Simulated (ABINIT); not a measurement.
BaF2 (Fm-3m): how ε∞ follows the gap

The empty bands of BaF2 (Fm-3m) are shifted up rigidly by Δ, and ε∞ is computed for each shift.

Cell: a, b, c = 4.384, 4.384, 4.384 Å (primitive vectors), 3 atoms.

Method: ABINIT 10.8.3, LDA, independent particles, k-mesh 9×9×9, Lorentzian half width 0.04 eV.

Launch of the response step: `optic optic.abi`. The series took 59 s in all, its band step included, on 4 threads of Arm Neoverse V2, with other jobs on the host.

```
Δ (eV)     ε∞
  0.00  2.484
  0.40  2.438
  0.80  2.395
  1.20  2.354
  1.60      ?
  2.00  2.281
```

With one effective transition at E₀ and fixed dipole strength, ε∞ − 1 = A/(E₀ + Δ), so 1/(ε∞ − 1) is linear in Δ.

Working, on the rows shown:

| x = Δ (eV) | y = 1/(ε∞ − 1) |
| --- | --- |
| 0 | 0.673854 |
| 0.4 | 0.69541 |
| 0.8 | 0.716846 |
| 1.2 | 0.738552 |
| 2 | 0.78064 |

Means: x̄ = 0.88, ȳ = 0.72106. Σ(x − x̄)(y − ȳ) = 0.1265, Σ(x − x̄)² = 2.368. Slope = 0.1265 / 2.368 = 0.05343; intercept = ȳ − slope · x̄ = 0.67404. Turned back into ε∞, the line misses the rows shown by at most 0.00072.

**Question.** What does the fit predict for the withheld row, and how well does it do?

**Answer.** At x = 1.6 the line gives y = 0.75953, that is 2.317. The run gave 2.317, so the interpolation holds to the digits printed.

Refitted with all rows, the slope is 0.05338 and the intercept 0.67405. These give E₀ = intercept/slope = 12.6 eV, far above the least direct gap of 6.53 eV: most of the screening comes from transitions well over the edge. Over the first step ε∞ falls by 5 % per eV. Excitons are left out and so are local fields; LDA gaps are as a rule too small. The values come from a sum over the points of one k-mesh and carry its error, which grows as the direct gap shrinks. Spin-orbit coupling is left out.

[Logs are printed without paths, hosts, clocks, repeated set-up lines and the standing remarks that a program may print on its own settings, such as how far it seeks lower states.]
